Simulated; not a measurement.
# The substitutional impurity Mg_Li in LiF (Fm-3m) at charge 0, part 2 of 2

How does the lattice of LiF (Fm-3m) respond to Mg_Li at charge 0, and which states lie at the filling edge? The model is a cell of 54 host atoms with 1 Li taken out and 1 Mg put in.

Plane-wave PAW DFT, PBEsol; relaxation and single points of a defect supercell.

So far: Set-up; Relaxing the atoms, PBEsol.

## 3. Single point

Level of this step: plane-wave PAW DFT, PBEsol; single point of a neutral defect supercell on the structure relaxed with PBEsol; PAW set soft_1.

The relaxed structure is kept and the sampling changed to a 2×2×2 shifted mesh. This run also reports how far each state near the gap is spread, and the spin density at the nuclei.

The sampling is now a 2×2×2 shifted mesh.

Input file q0_M1.point/input.yaml:

```yaml
crystal:
  checkpoint: "../q0_M1.relax.run"
  host: checkpoint
basis:
  ecutwfc: 420
  xc_grid: 2
hamiltonian:
  xc: pbesol
  pseudopotentials: { kind: paw, paw: { folder: soft_1 }, xc_functional: pbe }
kpoints:
  mp_grid: { grid: [2, 2, 2], shift: [0.5, 0.5, 0.5] }
magnetization:
  spin_polarized: true
  initial_magnetization: 1
  spin_locking: { lock_magnetization: hard }
scf:
  occupations: { method: fermi_dirac, width: 0.01 }
  max_iter: 80
output:
  forces: true
  eigenvalues: true
  charged_corrections:
    epsilon: 2.09
    static_epsilon: 9.46
    defect_position: [0.666667, 0.666667, 0.333333]
  eigenstates: { localisation: true }
  populations: true
  efg: {}
  band_densities: [{ bands: [v1, v1] }, { bands: [c1, c1] }]
  write_density: true
  write_potential: true
  volumetric_format: npy
checkpoint:
  read: "../q0_M1.relax.run"
  write: "../q0_M1.point.run"
  compress: false
  write_wavefunctions: false
  write_every: 100000
```

Launch:

```bash
dft run input.yaml --threads 4 --pin off --max-ram 7536MiB --backend cpu --events-out ev --progress --plain --runs-dir out
```

Numbers of over 12 decimals in the logs are rounded to 6 here.

The program printed:

```text
[...]
crystal.checkpoint: the structure is that of <dir>, a `relax` run, at its step 4: its result, under pbesol at a charge of 0 e; 54 atoms read, 0 with a starting moment; crystal.structure_sha256 for this input is
[...]
Crystal: 54 atoms, lattice volume = 434.138 Å³
Basis set: ecut = 420 eV, 8441 PW (Γ), exchange–correlation on 120×120×120 points (8 copies of the dense FFT grid, shifted against one another)
Bands: 193, of which v1, the nominal top of the filled ones, is band 139 counted from 1 (138 counted from 0)
Symmetry: 1 space group operations
[...]
k-points: 4 of 8 (time reversal used)
[...]
Stability of the state it starts from, as read at its close in the collinear treatment: not read negative (Ritz values of 1 − χ₀K, real part plus size of imaginary part, from 1.1 to 1.4, by its mixing steps under no symmetry); [...]
Starting moments: Σ|m| = 1 μB on 54 of 54 sites; this step starts from the density that it was given
[...]
iter 1 solved again at ethr=5.35e-6 eV; its pass at ethr=3.10e-3 eV (dr2=1.48e-2 eV) is discarded
[...]
SCF iter   8: F=-28882.042708 eV  HF=-28882.042708 eV  |F-HF|=5.53e-10  |Δ(HF+E_count)|=   1.28e-9  Δρ=4.95e-7 (↑4.95e-7 ↓4.28e-7)  dr2=3.30e-9  dr2_m=2.43e-10  M=1.000 μB ∫|m|=1.041 μB  ethr=2.15e-11  ⟨swp⟩=6.2  Hψ=6870  notcnv=0
SCF 1 converged in 8 iterations: F = -28882.042708 eV  dr2 = 3.30e-9
[...]
SCF converged after 8 iterations
[...]
Magnetization: 1.0000 μB (139.0000 up, 138.0000 down)
Absolute magnetization: 1.0406 μB (∫|ρ↑−ρ↓|, with the PAW one-centre terms)
[...]
Per-site moments (μB) at R_I (Å): [(0.00281582, 0.811231), (0.00165946, 0.807111), (0.00168236, 0.820394), [... 51 left out ...]
Free energy (F): -28882.042708 eV
[...]
Internal energy: -28882.042708 eV  (E = F + TS)
E sigma→0 (E₀):  -28882.042708 eV
Fermi energy:    10.125740 (↑ 10.652125, ↓ 5.655197) eV
[...]
--- Forces (eV/Å), atoms counted from 1 ---
  atom   1  Li     0.00642901     0.00234828    -0.03370373
  atom   2  F      0.00314781     0.00286911     0.01185423
  [... 12 atoms left out ...]
  atom  15  Li     0.00245113    -0.03318336    -0.03297668
  [... 12 atoms left out ...]
  atom  28  F      0.01767560     0.00749127    -0.22441072
  [... 3 atoms left out ...]
  atom  32  F      0.00380385    -0.22396312     0.00561406
  [... 1 atom left out ...]
  atom  34  F      0.22274718    -0.00278866    -0.01695446
  [... 2 atoms left out ...]
  atom  37  Li     0.00021123     0.03859449    -0.03628873
  [... 1 atom left out ...]
  atom  39  Li    -0.02853282     0.00215836    -0.02655625
  [... 4 atoms left out ...]
  atom  44  F     -0.22376524     0.00323866     0.01909509
  [... 1 atom left out ...]
  atom  46  F     -0.00440567     0.22279645    -0.00706944
  [... 3 atoms left out ...]
  atom  50  F     -0.01821286    -0.00833174     0.22197307
  atom  51  Mg     0.00142044     0.00012621    -0.00088273
  [... 3 atoms left out ...]
  max |Σ_I F_I| component: 4.04e-8 eV/Å
--- PAW observables at the nuclei: V_zz in 10²¹ V/m², potentials from the cell's mean, atoms counted from 1 ---
  [... 28 lines on atoms farther from the defect left out ...]
  atom  15  Li V_zz =    +0.019200   η = 0.1623   by run symmetry: allowed
            electrostatic potential = -166.956357 V   contact ρ = 93.062053 e/Å³   contact ρ_s (e/Å³): all electrons +0.105753, valence +0.104859
  [... 24 lines on atoms farther from the defect left out ...]
  atom  28  F  V_zz =    +0.787457   η = 0.0032   by run symmetry: allowed
[...]
atom  32  F  V_zz =    +0.788042   η = 0.0162   by run symmetry: allowed
[...]
atom  34  F  V_zz =    +0.785237   η = 0.0092   by run symmetry: allowed
[...]
atom  37  Li V_zz =    +0.018236   η = 0.1865   by run symmetry: allowed
[...]
atom  39  Li V_zz =    +0.018861   η = 0.2182   by run symmetry: allowed
[...]
atom  44  F  V_zz =    +0.790281   η = 0.0048   by run symmetry: allowed
[...]
atom  46  F  V_zz =    +0.787513   η = 0.0229   by run symmetry: allowed
[...]
atom  50  F  V_zz =    +0.787402   η = 0.0043   by run symmetry: allowed
[...]
atom  51  Mg V_zz =    +0.013726   η = 0.9720   by run symmetry: allowed
[...]
--- Band table (eV; the first three rows and the last of 8) ---
[...]
[... further k-points left out ...]
--- Löwdin populations: 54 sites ---
  site symbol       q [e]    m [muB]
     0     Li      2.2252     0.0065
     1      F      7.7231     0.0036
  [... 12 atoms left out ...]
    14     Li      2.2533     0.0311
  [... 12 atoms left out ...]
    27      F      7.7300     0.0234
  [... 3 atoms left out ...]
    31      F      7.7300     0.0234
  [... 1 atom left out ...]
    33      F      7.7300     0.0234
  [... 2 atoms left out ...]
    36     Li      2.2527     0.0305
  [... 1 atom left out ...]
    38     Li      2.2531     0.0307
  [... 4 atoms left out ...]
    43      F      7.7300     0.0234
  [... 1 atom left out ...]
    45      F      7.7299     0.0234
  [... 3 atoms left out ...]
    49      F      7.7299     0.0234
    50     Mg      8.6025     0.2762
  [... 3 atoms left out ...]
  spilling = 0.005944 (of n_electrons = 277.000000)
--- Band densities, each state counted as filled ---
  window                                       electrons  max residual (eV)  cut levels
  bands: [v1, v1]                    1.000000 + 1.000000             1.6e-4           0
  bands: [c1, c1]                    1.000000 + 1.000000             1.0e-4           0
```

It took 69 s on 4 threads of Arm Neoverse V1, shared host; peak memory 2 GiB; 4.3 min of CPU time.

Under PBEsol at a 2×2×2 shifted mesh the largest force component on this structure is 0.22 eV/Å, so it isn't at rest in these settings.

From eigenstates.tsv, first k-point; energies on the run's zero. The participation number counts the atoms that a state is spread over, of 54; bands count from 0.

```csv
spin,band,energy (eV),occupation,participation,largest share on,share
down,132,1.054,1.00,18.2,F52,0.10
down,133,1.054,1.00,18.4,F52,0.10
down,134,1.103,1.00,16.7,F30,0.11
down,135,1.103,1.00,16.5,F20,0.12
down,136,1.185,1.00,27.7,F54,0.05
down,137,1.186,1.00,27.5,F40,0.06
down,138,10.112,0.00,31.0,Mg51,0.11
down,139,11.288,0.00,43.6,Mg51,0.05
down,140,11.764,0.00,47.2,Mg51,0.04
down,141,11.953,0.00,49.9,F26,0.03
down,142,11.988,0.00,42.0,F28,0.05
up,133,1.046,1.00,18.8,F52,0.10
up,134,1.089,1.00,17.3,F30,0.11
up,135,1.089,1.00,17.0,F40,0.12
up,136,1.173,1.00,27.7,F54,0.05
up,137,1.173,1.00,27.6,F40,0.05
up,138,9.829,1.00,24.2,Mg51,0.13
up,139,11.160,0.00,46.1,Mg51,0.05
up,140,11.621,0.00,46.7,Mg51,0.04
up,141,11.795,0.00,36.2,Mg51,0.06
up,142,11.806,0.00,36.9,F32,0.06
up,143,11.886,0.00,49.0,F26,0.04
```

Löwdin populations of the atoms near the centre, and their excess over far atoms of the same element, which can also hold differences between inequivalent host sites (the log counts sites from 0):

```csv
atom,distance from the centre (Å),electrons,excess
Mg51,0.00,8.602,-
F50,2.06,7.730,0.007
F32,2.06,7.730,0.007
F44,2.06,7.730,0.007
F34,2.06,7.730,0.007
F46,2.06,7.730,0.007
F28,2.06,7.730,0.007
Li39,2.90,2.253,0.028
```

The largest moments in the atoms' spheres: Mg51 0.06, F34 0.02, F50 0.02, F46 0.02, F32 0.02, F28 0.02 μB.

Isotropic hyperfine couplings from the contact spin densities (Fermi contact term with core polarisation, no dipolar part), the largest:

```csv
atom,isotope,distance from the centre (Å),contact spin density (e/Å³),A (MHz)
F34,19F,2.06,2.26,1411.3
F46,19F,2.06,2.26,1410.0
F28,19F,2.06,2.26,1409.9
F32,19F,2.06,2.26,1409.7
F50,19F,2.06,2.26,1409.2
F44,19F,2.06,2.26,1408.2
F26,19F,3.48,0.449,279.7
F52,19F,3.48,0.448,279.5
F30,19F,3.49,0.423,263.7
F54,19F,3.48,0.422,263.4
```

Spin density in the ac plane at fractional y = 0.667, through the centre, with atoms of Li and Mg within 0.45 Å of it.

Values in units of 1e-2 e/Å³, 13 rows by 16 columns, each cell a mean:
```
0.3 0.1 0.0 0.1 0.1 0.1 0.1 0.1 0.1 0.0 0.3 0.2 0.2 0.3 0.3 0.1
0.0 0.0 0.0 0.0 0.0 0.1 0.1 0.1 0.1 0.0 0.0 0.0 0.1 0.1 0.1 0.1
0.1 0.0 0.0 0.0 0.0 0.1 0.1 0.1 0.1 0.0 0.0 0.0 0.0 0.1 0.1 0.1
0.1 0.1 0.0 0.0 0.2 0.2 0.2 0.3 0.3 0.1 0.3 0.1 0.0 0.1 0.1 0.1
0.1 0.1 0.1 0.1 0.1 0.3 0.4 0.6 0.6 0.6 0.4 0.2 0.1 0.1 0.1 0.1
0.1 0.1 0.1 0.1 0.2 0.4 0.8 1.1 1.1 1.1 1.1 0.8 0.4 0.2 0.1 0.1
0.1 0.1 0.1 0.1 0.2 0.5 0.8 1.4 2.0 2.1 2.1 1.6 0.9 0.5 0.3 0.1
0.1 0.0 0.0 0.0 0.1 0.3 0.8 1.4 2.2 1.9 1.7 2.1 1.8 1.0 0.6 0.1
0.4 0.1 0.0 0.0 0.2 0.4 0.6 1.3 2.1 1.9 2.0 1.7 2.1 1.8 1.0 0.4
0.2 0.1 0.0 0.0 0.0 0.1 0.2 0.7 1.2 2.0 1.9 1.6 2.1 2.0 1.2 0.7
0.4 0.2 0.1 0.1 0.1 0.1 0.2 0.4 0.6 1.1 1.8 2.1 2.2 1.8 1.2 0.7
0.3 0.2 0.1 0.1 0.1 0.1 0.1 0.2 0.3 0.5 0.9 1.2 1.2 1.2 1.0 0.7
0.2 0.1 0.1 0.1 0.1 0.1 0.1 0.1 0.1 0.1 0.3 0.4 0.6 0.6 0.6 0.3
```
Columns run along a (8.5 Å), rows up along c (8.5 Å). Atoms in or near the plane, at fractional coordinates: Li at (0.01, 0.99), Li at (0.01, 0.33), Li at (0.00, 0.67), Li at (0.33, 0.00), Li at (0.32, 0.33), Li at (0.32, 0.68), Li at (0.67, 0.99), Mg at (0.67, 0.33), Li at (0.67, 0.68).

Electrostatic potential energy in the ac plane at fractional y = 0.667, through the centre, with atoms of Li and Mg within 0.45 Å of it. With pseudopotentials it is smooth inside the atoms' cores, unlike the true potential.

Ten even steps from '_' (-34 eV) to '@' (8 eV), each cell a mean:
```
__::**@@@@@@%%==..::##@@@@@@##--__::##@@@@@@%%==
++==**@@@@@@@@%%**++##@@@@@@@@##++==##@@@@@@@@%%
%%%%%%@@@@@@@@@@@@%%@@@@@@@@@@@@%%%%%%@@@@@@@@@@
@@@@@@@@@@@@@@@@@@@@@@@@@@@@@@@@@@@@@@@@@@@@@@@@
@@@@@@@@@@@@@@@@@@@@@@@@@@@@@@@@@@@@@@@@@@@@@@@@
%%@@@@@@@@%%****%%@@@@@@@@@@##**##@@@@@@@@@@####
==##@@@@@@%%==::--##@@@@@@%%++::--**@@@@@@%%++::
__==%%@@@@%%++..__==%%@@@@@@**..__--%%@@@@@@++..
..--##@@@@@@##==..--%%@@@@@@%%==::--##@@@@@@%%==
++++##@@@@@@@@%%****%%@@@@@@@@%%****%%@@@@@@@@%%
@@%%@@@@@@@@@@@@@@@@@@@@@@@@@@@@@@@@@@@@@@@@@@@@
@@@@@@@@@@@@@@@@@@@@@@@@@@@@@@@@@@@@@@@@@@@@@@@@
@@@@@@@@@@@@@@@@@@@@@@@@@@%%%%%%@@@@@@@@@@@@@@@@
%%@@@@@@@@%%####%%@@@@@@@@##==--**%%@@@@@@@@%%##
--##@@@@@@%%==::==%%@@@@@@**______==%%@@@@@@**--
__--##@@@@%%==____++%%@@@@##..______++@@@@@@**::
..::**@@@@@@##--..--%%@@@@%%++______--%%@@@@%%++
**++##@@@@@@@@##++++%%@@@@@@%%++..__==%%@@@@@@%%
@@%%@@@@@@@@@@@@@@%%@@@@@@@@@@%%##**##%%@@@@@@@@
@@@@@@@@@@@@@@@@@@@@@@@@@@@@@@@@@@@@@@@@@@@@@@@@
@@@@@@@@@@@@@@@@@@@@@@@@@@@@@@@@@@@@@@@@@@@@@@@@
%%@@@@@@@@@@####%%@@@@@@@@@@%%##%%@@@@@@@@@@%%##
==##@@@@@@%%++--==##@@@@@@%%++--++%%@@@@@@@@**--
__==%%@@@@@@++..__==%%@@@@@@++....==%%@@@@@@**..
```
Columns run along a (8.5 Å; values clipped at the 3rd and 97th percentile), rows up along c (8.5 Å). Atoms in or near the plane, at fractional coordinates: Li at (0.01, 0.99), Li at (0.01, 0.33), Li at (0.00, 0.67), Li at (0.33, 0.00), Li at (0.32, 0.33), Li at (0.32, 0.68), Li at (0.67, 0.99), Mg at (0.67, 0.33), Li at (0.67, 0.68).

Valence density in the ac plane at fractional y = 0.667, through the centre, with atoms of Li and Mg within 0.45 Å of it. It is the smooth field of the valence electrons, not physical close to the nuclei.

Ten steps, logarithmic in the rise over the least value, from '0' (0 e/Å³) to '9' (22 e/Å³), each cell a mean:
```
762000046500000575000004
331000002200000133000000
000000000000000000000000
000000000000000000000000
000000000000000000000000
000000110000000100000001
410000465100002652000025
740000377300002675000026
651000046400000465000004
220000001100000011000000
000000000000000000000000
000000000000000000000000
000000000000000000000000
000000000000002310000000
510000354000015873000015
751000377300005997100016
652000156400002798300003
230000013200000255200000
000000000000000001000000
000000000000000000000000
000000000000000000000000
000000010000000000000000
410000254100002430000014
740000367400002674000026
```
Columns run along a (8.5 Å), rows up along c (8.5 Å). Atoms in or near the plane, at fractional coordinates: Li at (0.01, 0.99), Li at (0.01, 0.33), Li at (0.00, 0.67), Li at (0.33, 0.00), Li at (0.32, 0.33), Li at (0.32, 0.68), Li at (0.67, 0.99), Mg at (0.67, 0.33), Li at (0.67, 0.68).

From the caveats of place-levels on the PBEsol run of this state at a 2×2×2 shifted mesh, each cut to its opening words:

- charge 0 (1 μB): its alignment with the host at atomic sites is doubtful: the cell is too small to show whether the defect's potential has decayed: take a larger one
- charge 0 (1 μB): its moments are held at its close (magnetization.spin_locking), by a field of 0.014 eV a Bohr magneton, and its energy and levels are of the state that this [...]

## 4. Summary of results

| Quantity | Value |
| --- | --- |
| charge | 0 |
| total moment | 1.00 μB, locked in the input |
| energy gained in the first finished relaxation of this state as set up | 0.49 eV, from the randomly displaced start |
| largest displacement from the ideal sites | 0.07 Å |
| neighbours of Mg51 | F 2.06, F 2.06, F 2.06, F 2.06, F 2.06, F 2.06 Å |
| move of Mg51 off its site | 0.00 Å |
| states at the filling edge | highest filled above lowest empty |

In words: At charge 0 the cell relaxes by 0.49 eV from its start (a figure that depends in part on that start) in its first finished relaxation; after the last one (PBEsol) atoms stand up to 0.07 Å from the ideal sites. place-levels (PBEsol) holds charge 0 at 1 μB, and puts (+1/0) at 8.76 eV (no change of the lowest state) and (0/−1) at 8.54 eV (no change of the lowest state) above the valence top, with a gap of 9.06 eV. The energy fell by 0.495 eV from the randomly displaced start; against the sites as typed, Li35 ends farthest off, by 0.07 Å, once the mean shift is taken out. Under PBEsol at a 2×2×2 shifted mesh, the highest filled level lies above the lowest empty one, over k-points or spin channels, under a smearing of 0.01 eV. Keep in mind: the images are only 8.5 Å apart; PBEsol makes the gap too small and tends to spread out bound carriers; force components of up to 0.22 eV/Å remain in a run at the final settings.

[Logs are printed without paths, hosts, clocks, repeated set-up lines and the standing remarks that a program may print on its own settings, such as how far it seeks lower states.]

[Hosts, paths, dates, database ids (printed as entryN), source tags and the programs' standing remarks are cut or masked in the printed files.]

[A defect's name tells the site on which it was built; relaxed atoms can leave that site.]

[For some hosts the program warned that the k-mesh of the response run may be too coarse for force constants and the static dielectric constant; such warnings are not shown here.]
